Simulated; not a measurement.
# The valence band of Cu3N as photoemission sees it

What would valence photoemission of Cu3N look like, and what sets its shape?

Calculated with an electronic-structure code; DFT, PBEsol, plane-wave PAW, default files, scalar-relativistic, in the first sound run; inputs show where later runs differ.

This is a report of a sequence of runs, with most program output left out.

The database entry behind the starting cell differs from later determinations by our own check (0.1 to 0.3 % short, probably kX units), so it need not match the best structure at ambient conditions.

## 1. Starting point

The structure is cubic, space group Pm-3m (No. 221). The conventional cell has a = 3.807 Å, b = 3.807 Å, c = 3.807 Å, α = 90.00°, β = 90.00°, γ = 90.00°. Nearest to Cu lie 2 N at 1.90 Å. N has 6 Cu at 1.90 Å nearest. Farther neighbours and most contacts between anions are not listed.

## 2. The base run

First the ground state, then the DOS by atom and shell, which the cross sections turn into spectra. The DOS is taken on a denser mesh than the density.

The input, input.yaml:

```yaml
crystal:
  lattice:
    - [3.807, 0.0, 0.0]
    - [0.0, 3.807, 0.0]
    - [0.0, 0.0, 3.807]
  atoms:
    - { symbol: Cu, position: [0.0, 0.0, 0.5], spin: 0.6 }
    - { symbol: Cu, position: [0.0, 0.5, 0.0], spin: -0.6 }
    - { symbol: Cu, position: [0.5, 0.0, 0.0], spin: 0.6 }
    - { symbol: "N", position: [0.0, 0.0, 0.0] }
magnetization:
  spin_polarized: true
kpoints:
  mp_grid: { grid: [8, 8, 8] }
  band_path:
    path:
      - [[0.0, 0.0, 0.0], [0.0, 0.5, 0.0], [0.5, 0.5, 0.0], [0.0, 0.0, 0.0], [0.5, 0.5, 0.5], [0.0, 0.5, 0.0]]
      - [[0.5, 0.5, 0.5], [0.5, 0.5, 0.0]]
    npoints: 15
scf:
  occupations: { method: fermi_dirac, width: 0.02 }
  n_extra_bands: 12
hamiltonian:
  xc: pbesol
  pseudopotentials: { kind: paw }
output:
  forces: true
  stress: true
  dos:
    projected: true
    de: 0.05
    e_range: [-30, 12]
    nscf_kmesh: { grid: [12, 12, 12] }
  fatbands: true
```

Command:

```console
$ dft run input.yaml --threads 2 --pin off --max-ram 4096MiB --backend cpu --events-out ev --progress --plain --runs-dir out
```

Wall time 40 s (2 threads of Arm Neoverse V2, shared host); peak memory 0.6 GiB.

Numbers from this step:

| Property | Result |
| --- | --- |
| free energy | -20143.6464 eV |
| Fermi energy | 11.17 eV |
| gap by band count | 0.1236 eV |
| symmetry operations | 16 |
| pressure | -4.068 GPa |
| zero of energy | Fermi level |
| share of occupied states in no projected shell | 0.0087 of the occupied states in the window |
| DOS at the Fermi level | 0.0057 states/eV/cell |

The electronic bands at the labelled points (eV, zero at the Fermi level; # counts the bands kept):

```tsv
point	up #16	up #17	up #18	up #19	down #16	down #17	down #18	down #19
Γ	-1.88	-1.88	-1.83	0.94	-1.88	-1.88	-1.83	0.94
0.53 of the way	-1.88	-1.69	-1.69	1.46	-1.88	-1.69	-1.69	1.46
X	-1.88	-1.48	-1.48	1.48	-1.88	-1.48	-1.48	1.48
0.47 of the way	-2.16	-1.26	-1.11	2.29	-2.16	-1.26	-1.11	2.29
M	-1.14	-1.14	-0.76	0.06	-1.14	-1.14	-0.76	0.06
0.53 of the way	-2.06	-1.42	-1.33	1.98	-2.06	-1.42	-1.33	1.98
Γ	-1.88	-1.88	-1.83	0.94	-1.88	-1.88	-1.83	0.94
0.47 of the way	-1.89	-1.04	-1.04	2.37	-1.89	-1.04	-1.04	2.37
R	-0.06	-0.06	-0.06	0.65	-0.06	-0.06	-0.06	0.65
0.47 of the way	-1.96	-1.26	-0.41	2.26	-1.96	-1.26	-0.41	2.26
X	-1.88	-1.48	-1.48	1.48	-1.88	-1.48	-1.48	1.48
jump to R	-0.06	-0.06	-0.06	0.65	-0.06	-0.06	-0.06	0.65
0.47 of the way	-0.95	-0.95	-0.32	0.33	-0.95	-0.95	-0.32	0.33
M	-1.14	-1.14	-0.76	0.06	-1.14	-1.14	-0.76	0.06
```

Of the projections kept (Cu s, Cu d, N s, N p, not projected), the largest for each band there; the rest of the weight can lie on other orbitals:

```tsv
point	up #16	up #17	up #18	up #19	down #16	down #17	down #18	down #19
Γ	Cu d 1.00	Cu d 1.00	Cu d 1.00	Cu d 0.42	Cu d 1.00	Cu d 1.00	Cu d 1.00	Cu d 0.42
X	Cu d 1.00	Cu d 0.68	Cu d 0.68	Cu s 0.43	Cu d 1.00	Cu d 0.68	Cu d 0.68	Cu s 0.43
M	Cu d 0.71	Cu d 0.71	Cu d 0.57	not projected 0.94	Cu d 0.71	Cu d 0.71	Cu d 0.57	not projected 0.94
Γ	Cu d 1.00	Cu d 1.00	Cu d 1.00	Cu d 0.42	Cu d 1.00	Cu d 1.00	Cu d 1.00	Cu d 0.42
R	Cu d 0.57	Cu d 0.57	Cu d 0.57	not projected 1.00	Cu d 0.57	Cu d 0.57	Cu d 0.57	not projected 1.00
X	Cu d 1.00	Cu d 0.68	Cu d 0.68	Cu s 0.43	Cu d 1.00	Cu d 0.68	Cu d 0.68	Cu s 0.43
```

The DOS has structure finer than the step of the table below, so its rows give means over 1 eV, whole bins alone (the curve runs from -18.4 to 12.0 eV). Peaks (eV: height): total -3.3: 21.7, -2.6: 18.1, -2.3: 20.2, -1.2: 5.66; Cu 3d -3.3: 20.6, -2.6: 17.5, -2.3: 19.7, -1.2: 3.96; N 2p -7.7: 3.01, -6.1: 1.67, -1.2: 0.941, 3.2: 0.457; Cu 4s -7.7: 0.932, -3.5: 0.865, 4.5: 0.858, 7.1: 1.10; Cu 4p* 7.1: 2.52, 7.5: 1.59, 8.5: 1.69, 10.2: 1.72.

* holds the states left over by the projection beside any projected weight of its own. Table of DOS by E, zero at the Fermi level; means over each step; values in states/eV/cell:

```tsv
E (eV)	total	Cu 3d	N 2p	Cu 4s	Cu 4p*	N 2s
-17	0.571	0.0703	8.7e-5	0.129	0.00118	0.369
-16	1.43	0.112	3.1e-4	0.214	0.00562	1.09
-15	0	0	0	0	0	0
-14	0	0	0	0	0	0
-13	0	0	0	0	0	0
-12	0	0	0	0	0	0
-11	0	0	0	0	0	0
-10	0	0	0	0	0	0
-9	0	0	0	0	0	0
-8	1.56	0.467	0.836	0.247	0.00533	0.00549
-7	2.12	0.609	1.21	0.247	0.0202	0.0327
-6	2.13	0.650	1.32	0.0950	0.0416	0.0213
-5	0.462	0.175	0.171	0.106	0.00834	0.00186
-4	3.26	2.74	0.0442	0.446	0.0229	0.00278
-3	14.0	13.4	0.0919	0.342	0.0975	0.0189
-2	8.77	8.38	0.144	0.172	0.0657	0.0139
-1	3.43	2.31	0.686	0.341	0.0860	0.00523
0	0.332	0.174	0.0734	0.0444	0.0400	3.7e-5
1	0.532	0.0799	0.0322	0.0271	0.357	0.0357
2	1.66	0.318	0.238	0.291	0.612	0.200
3	1.77	0.203	0.277	0.543	0.631	0.117
4	1.24	0.0812	0.188	0.460	0.503	0.00969
5	1.31	0.0538	0.130	0.546	0.555	0.0244
6	1.13	0.0206	0.0663	0.391	0.632	0.0191
7	2.20	0.0338	0.143	0.679	1.34	0.00319
8	1.91	0.0340	0.135	0.384	1.36	0.00153
9	1.16	0.00428	0.0116	0.0480	1.09	0.00110
10	1.38	0.00463	0.0106	0.0360	1.33	0.00123
11	1.07	0.00351	0.00898	0.0316	1.03	9.6e-4
```

This run's widths, added to any smearing of the DOS itself: Gaussian 0.45 eV, Lorentzian 0.1 eV. Table of intensity by binding energy, zero at the Fermi level; values in % of the maximum within 13 eV:

```tsv
binding energy (eV)	60 eV	1253.6 eV	1486.7 eV	5414.7 eV
-1	0.316	0.301	0.302	0.352
0	1.73	1.55	1.57	2.28
1	20.6	18.5	18.7	25.6
2	60.7	60.6	60.6	61.6
3	86.7	87.0	87.0	88.4
4	17.1	17.7	18.0	26.0
5	2.72	2.20	2.26	4.35
6	11.6	6.08	6.15	8.27
7	9.74	5.37	5.53	10.7
8	5.85	3.47	3.58	7.39
9	0.227	0.165	0.168	0.269
10	0.117	0.0941	0.0956	0.142
11	0.0792	0.0678	0.0691	0.103
12	0.0606	0.0548	0.0562	0.0908
13	0.0517	0.0501	0.0522	0.0980
14	0.0528	0.0575	0.0615	0.145
15	0.0964	0.127	0.141	0.429
16	4.06	6.05	6.90	23.6
17	1.20	1.76	2.00	7.02
18	0.0559	0.0728	0.0808	0.246
```

Maxima picked by a test of local sharpness, so broad peaks and shoulders can be missing; peaks within 0.45 eV of a curve's cut are left out. Valence peaks, by row:

```tsv
photon energy (eV)	binding energy (eV)	height (% of the maximum within 13 eV)	main shell	its share (%)
60	16.35	6.174	N 2s	75.01
60	7.6	14.01	N 2p	52.05
60	6.05	11.8	N 2p	52.61
60	3.25	93.3	Cu 3d	99.34
60	2.45	100	Cu 3d	99.34
60	1.3	26.34	Cu 3d	87.7
1254	16.35	9.177	N 2s	76.01
1254	7.6	8.014	Cu 3d	81.93
1254	6.1	6.218	Cu 3d	88.59
1254	3.25	93.69	Cu 3d	98.94
1254	2.45	100	Cu 3d	99.36
1254	1.3	24.15	Cu 3d	95.67
1487	16.35	10.45	N 2s	76.72
1487	7.6	8.301	Cu 3d	78.97
1487	6.1	6.289	Cu 3d	87.44
1487	3.25	93.83	Cu 3d	98.63
1487	2.45	100	Cu 3d	99.19
1487	1.3	24.37	Cu 3d	94.66
5415	16.35	36.31	N 2s	71.62
5415	7.6	18.21	Cu 4s	61.94
5415	3.3	99.24	Cu 3d	87.9
5415	2.5	100	Cu 3d	93.97
5415	1.25	32.05	Cu 3d	67.63
```

The intensity has structure finer than the step of the table below, so its rows give means over 0.5 eV, whole bins alone (the curve runs from -18.4 to 1.38 eV). Peaks (eV: height): Cu L-alpha -2.52: 99.9; N K -7.62: 99.3, -6.03: 80.0, -1.23: 42.9.

Shapes are the site's partial DOS without matrix elements, which overweights lines from ligand s bands. The intensity by emission energy less the core level's binding energy, zero at the Fermi level; means over each step; values in % of the unpolarised maximum:

```tsv
emission energy less the core level's binding energy (eV)	Cu L-alpha	N K
-18.0	0.172	0.0331
-17.5	0.272	0.0364
-17.0	0.672	0.0430
-16.5	1.28	0.0643
-16.0	0.911	0.0651
-15.5	0.390	0.0559
-15.0	0.254	0.0608
-14.5	0.229	0.0686
-14.0	0.230	0.0783
-13.5	0.243	0.0902
-13.0	0.264	0.105
-12.5	0.290	0.125
-12.0	0.324	0.150
-11.5	0.368	0.185
-11.0	0.423	0.234
-10.5	0.496	0.307
-10.0	0.598	0.425
-9.5	0.751	0.639
-9.0	1.02	1.11
-8.5	1.73	2.92
-8.0	4.30	38.0
-7.5	6.73	87.2
-7.0	6.39	64.7
-6.5	6.73	65.7
-6.0	7.24	76.2
-5.5	6.33	40.3
-5.0	7.38	9.84
-4.5	13.3	2.71
-4.0	32.3	2.57
-3.5	74.4	7.37
-3.0	94.6	3.96
-2.5	97.5	6.18
-2.0	68.4	7.21
-1.5	36.2	28.7
-1.0	23.4	37.0
-0.5	12.1	18.5
0.0	5.67	3.53
0.5	3.06	0.591
1.0	2.04	0.315
```

Sums over each group's atoms; left-over states aren't shared out by site. Site centres, by row:

```tsv
group	element	shell	occupied states	centre of occupied part (eV)	centre up to the window's top (eV)
Cu1	Cu	4s	2.383	-5.84	0.7566
Cu1	Cu	3d	29.11	-2.994	-2.819
N4	N	2s	1.562	-15.57	-11.72
N4	N	2p	4.579	-5.523	-3.374
```

Shapes are the site's partial DOS without matrix elements, which overweights lines from ligand s bands. Emission peaks, by row:

```tsv
line	energy (eV)	height (%)
Cu L-alpha	-7.55	6.926
Cu L-alpha	-6.05	7.393
Cu L-alpha	-2.55	100
N K	-7.65	100
N K	-6.05	80.11
N K	-3.45	8.799
N K	-2.4	6.884
N K	-1.25	42.91
```

Recipe: projected DOS times atomic cross section and asymmetry factor (linear light, 54.7° from the polarisation), occupied states only, Fermi edge at 77 K, a Lorentzian width of 0.1 eV growing by 0 eV per eV of binding energy, and a resolution of 0.45 eV. Curves are cut 10 eV under the photon energy, above any shell that the free atom's threshold puts out of reach, or at the lower edge of the window: 18.4 eV at 60 eV, 18.4 eV at 1253.6 eV, 18.4 eV at 1486.7 eV and 18.4 eV at 5414.7 eV. A star in tables and legends marks shells that hold the states left over by the projection (0.9 % of the filled ones), a stand-in for orbitals that the files don't project on. Matrix elements of the solid and inelastic losses aren't modelled, nor non-dipole terms, which matter above 3 keV.

How the area divides among the shells (%):

```tsv
shell	60 eV	1253.6 eV	1486.7 eV	5414.7 eV
Cu 4s	0.2	2.1	2.7	19.8
Cu 3d	89.3	94.1	93.1	70.2
N 2s	2.0	3.2	3.6	9.3
N 2p	8.5	0.5	0.5	0.4
```

Cross sections used, in Mb an electron:

```tsv
shell	60 eV	1253.6 eV	1486.7 eV	5414.7 eV
Cu 4s	0.028	3.9e-4	2.8e-4	1.9e-5
Cu 3d	1.0	0.0014	8.0e-4	5.5e-6
N 2s	0.42	9.1e-4	5.8e-4	1.4e-5
N 2p	0.61	5.1e-5	2.8e-5	1.8e-7
```

At this lattice the functional leaves a pressure of -4.1 GPa, which narrows the bands against the functional's own equilibrium. The starting moments died away, so the state found is non-magnetic. At the Fermi level the DOS is 0.01 states/eV a cell, a small value.

## 3. With a Hubbard U

This step: DFT, PBEsol+U, plane-wave PAW, default files, scalar-relativistic.

Semilocal functionals spread d and f electrons too much; a Hubbard U localises them.

Edit input.yaml of step 2 so:

```diff
@@ -25,2 +25,3 @@
   pseudopotentials: { kind: paw }
+  hubbard: [{ species: Cu, l: d, u_eff: 6 }]
 output:
```

Wall time 41 s (2 threads); peak memory 0.76 GiB; 82 s of CPU time.

This step gave:

| Item | Value |
| --- | --- |
| free energy | -20141.5407 eV |
| Fermi energy | 10.68 eV |
| pressure | -0.4447 GPa |
| gap on the k-mesh | 1.040 eV |
| zero of energy | valence-band maximum |
| share of occupied states in no projected shell | 0.0066 of the occupied states in the window |
| gap on the path | 1.040 eV |
| least direct gap on the path | 1.606 eV |
| valence top on path | 0 eV |

The electronic bands at the labelled points (eV, zero at the valence-band maximum; # counts the bands kept):

```tsv
point	up #16	up #17	up #18	up #19	down #16	down #17	down #18	down #19
Γ	-3.19	-3.19	-3.19	1.43	-3.19	-3.19	-3.19	1.43
0.53 of the way	-2.79	-2.19	-2.19	2.10	-2.79	-2.19	-2.19	2.10
X	-3.19	-1.66	-1.66	2.27	-3.19	-1.66	-1.66	2.27
0.47 of the way	-2.90	-1.48	-1.21	3.18	-2.90	-1.48	-1.21	3.18
M	-1.40	-1.40	-0.72	1.04	-1.40	-1.40	-0.72	1.04
0.53 of the way	-2.84	-1.76	-1.69	2.66	-2.84	-1.76	-1.69	2.66
Γ	-3.19	-3.19	-3.19	1.43	-3.19	-3.19	-3.19	1.43
0.47 of the way	-3.24	-1.25	-1.25	3.12	-3.24	-1.25	-1.25	3.12
R	0.00	0.00	0.00	1.69	0.00	0.00	0.00	1.69
0.47 of the way	-2.13	-1.40	-0.42	3.10	-2.13	-1.40	-0.42	3.10
X	-3.19	-1.66	-1.66	2.27	-3.19	-1.66	-1.66	2.27
jump to R	0.00	0.00	0.00	1.69	0.00	0.00	0.00	1.69
0.47 of the way	-0.98	-0.98	-0.26	1.35	-0.98	-0.98	-0.26	1.35
M	-1.40	-1.40	-0.72	1.04	-1.40	-1.40	-0.72	1.04
```

Of the projections kept (Cu s, Cu d, N s, N p, not projected), the largest for each band there; the rest of the weight can lie on other orbitals:

```tsv
point	up #16	up #17	up #18	up #19	down #16	down #17	down #18	down #19
Γ	Cu d 1.00	Cu d 1.00	Cu d 1.00	N s 0.42	Cu d 1.00	Cu d 1.00	Cu d 1.00	N s 0.42
X	Cu d 1.00	N p 0.58	N p 0.58	Cu s 0.51	Cu d 1.00	N p 0.58	N p 0.58	Cu s 0.51
M	Cu d 0.52	Cu d 0.52	N p 0.63	not projected 0.97	Cu d 0.52	Cu d 0.52	N p 0.63	not projected 0.97
Γ	Cu d 1.00	Cu d 1.00	Cu d 1.00	N s 0.42	Cu d 1.00	Cu d 1.00	Cu d 1.00	N s 0.42
R	Cu d 0.44	Cu d 0.44	Cu d 0.44	not projected 1.00	Cu d 0.44	Cu d 0.44	Cu d 0.44	not projected 1.00
X	Cu d 1.00	N p 0.58	N p 0.58	Cu s 0.51	Cu d 1.00	N p 0.58	N p 0.58	Cu s 0.51
```

Maxima picked by a test of local sharpness, so broad peaks and shoulders can be missing; peaks within 0.45 eV of a curve's cut are left out. Valence peaks, by row:

```tsv
photon energy (eV)	binding energy (eV)	height (% of the maximum within 13 eV)	main shell	its share (%)
100	3.829	100	Cu 3d	99.48
100	1.479	16.88	Cu 3d	86.43
900	3.829	100	Cu 3d	99.44
900	1.479	15.7	Cu 3d	92.9
1487	15.48	4.723	N 2s	72.12
1487	3.829	100	Cu 3d	98.93
1487	1.479	16.46	Cu 3d	88.15
8048	15.48	23.14	N 2s	67.55
8048	7.029	19.14	Cu 3d	47.86
8048	3.879	100	Cu 3d	84.23
8048	1.429	39.68	Cu 4s	67.02
```

Spectra as before, but with a recipe of its own (widths, and in some runs the light), which changes peak heights and what is resolved: Gaussian 0.45 eV, Lorentzian 0.05 eV plus 0.08 times the binding energy, unpolarised light, analyser at 54.7°, Fermi edge at 300 K; some photon energies differ too.

## 4. With LDA

This step: DFT, LDA, plane-wave PAW, default files, scalar-relativistic.

The run is repeated with LDA on the same cell, to see how much the levels hang on the functional.

Edit input.yaml of step 3 so:

```diff
@@ -23,5 +23,4 @@
 hamiltonian:
-  xc: pbesol
+  xc: lda
   pseudopotentials: { kind: paw }
-  hubbard: [{ species: Cu, l: d, u_eff: 6 }]
 output:
```

Elapsed: 40 s, on 2 threads; peak memory 0.59 GiB; 79 s of CPU time.

Numbers from this step:

| Item | Value |
| --- | --- |
| free energy | -20039.8143 eV |
| Fermi energy | 10.93 eV |
| gap by band count | 0.1883 eV |
| pressure | -8.677 GPa |
| zero of energy | Fermi level |
| share of occupied states in no projected shell | 0.0084 of the occupied states in the window |
| DOS at the Fermi level | 0.001 states/eV/cell |

Electronic bands along the path, in eV, zero at the Fermi level; # counts the bands kept:

```tsv
point	up #16	up #17	up #18	up #19	down #16	down #17	down #18	down #19
Γ	-1.91	-1.91	-1.87	0.97	-1.91	-1.91	-1.87	0.97
0.53 of the way	-1.91	-1.72	-1.72	1.48	-1.91	-1.72	-1.72	1.48
X	-1.91	-1.51	-1.51	1.50	-1.91	-1.51	-1.51	1.50
0.47 of the way	-2.19	-1.29	-1.13	2.31	-2.19	-1.29	-1.13	2.31
M	-1.16	-1.16	-0.78	0.09	-1.16	-1.16	-0.78	0.09
0.53 of the way	-2.10	-1.44	-1.36	2.00	-2.10	-1.44	-1.36	2.00
Γ	-1.91	-1.91	-1.87	0.97	-1.91	-1.91	-1.87	0.97
0.47 of the way	-1.92	-1.07	-1.07	2.40	-1.92	-1.07	-1.07	2.40
R	-0.10	-0.10	-0.10	0.68	-0.10	-0.10	-0.10	0.68
0.47 of the way	-1.98	-1.28	-0.44	2.27	-1.98	-1.28	-0.44	2.27
X	-1.91	-1.51	-1.51	1.50	-1.91	-1.51	-1.51	1.50
jump to R	-0.10	-0.10	-0.10	0.68	-0.10	-0.10	-0.10	0.68
0.47 of the way	-0.98	-0.98	-0.34	0.36	-0.98	-0.98	-0.34	0.36
M	-1.16	-1.16	-0.78	0.09	-1.16	-1.16	-0.78	0.09
```

Of the projections kept (Cu s, Cu d, N s, N p, not projected), the largest for each band there; the rest of the weight can lie on other orbitals:

```tsv
point	up #16	up #17	up #18	up #19	down #16	down #17	down #18	down #19
Γ	Cu d 1.00	Cu d 1.00	Cu d 1.00	Cu d 0.41	Cu d 1.00	Cu d 1.00	Cu d 1.00	Cu d 0.41
X	Cu d 1.00	Cu d 0.68	Cu d 0.68	Cu s 0.43	Cu d 1.00	Cu d 0.68	Cu d 0.68	Cu s 0.43
M	Cu d 0.71	Cu d 0.71	Cu d 0.56	not projected 0.94	Cu d 0.71	Cu d 0.71	Cu d 0.56	not projected 0.94
Γ	Cu d 1.00	Cu d 1.00	Cu d 1.00	Cu d 0.41	Cu d 1.00	Cu d 1.00	Cu d 1.00	Cu d 0.41
R	Cu d 0.57	Cu d 0.57	Cu d 0.57	not projected 1.00	Cu d 0.57	Cu d 0.57	Cu d 0.57	not projected 1.00
X	Cu d 1.00	Cu d 0.68	Cu d 0.68	Cu s 0.43	Cu d 1.00	Cu d 0.68	Cu d 0.68	Cu s 0.43
```

(Part 1 of 2 ends here.)

[Logs are printed without paths, hosts, clocks, repeated set-up lines and the standing remarks that a program may print on its own settings, such as how far it seeks lower states.]

[Hosts, paths, dates, database ids (printed as entryN), source tags and the programs' standing remarks are cut or masked in the printed files.]

[Maps of the electrostatic potential energy from the program leave out the sawtooth potential of an applied field or a dipole correction, so their vacuum need not be flat; work functions include it.]

[Peak lists hold at most the 14 tallest peaks of each spectrum; further lines can be left out.]
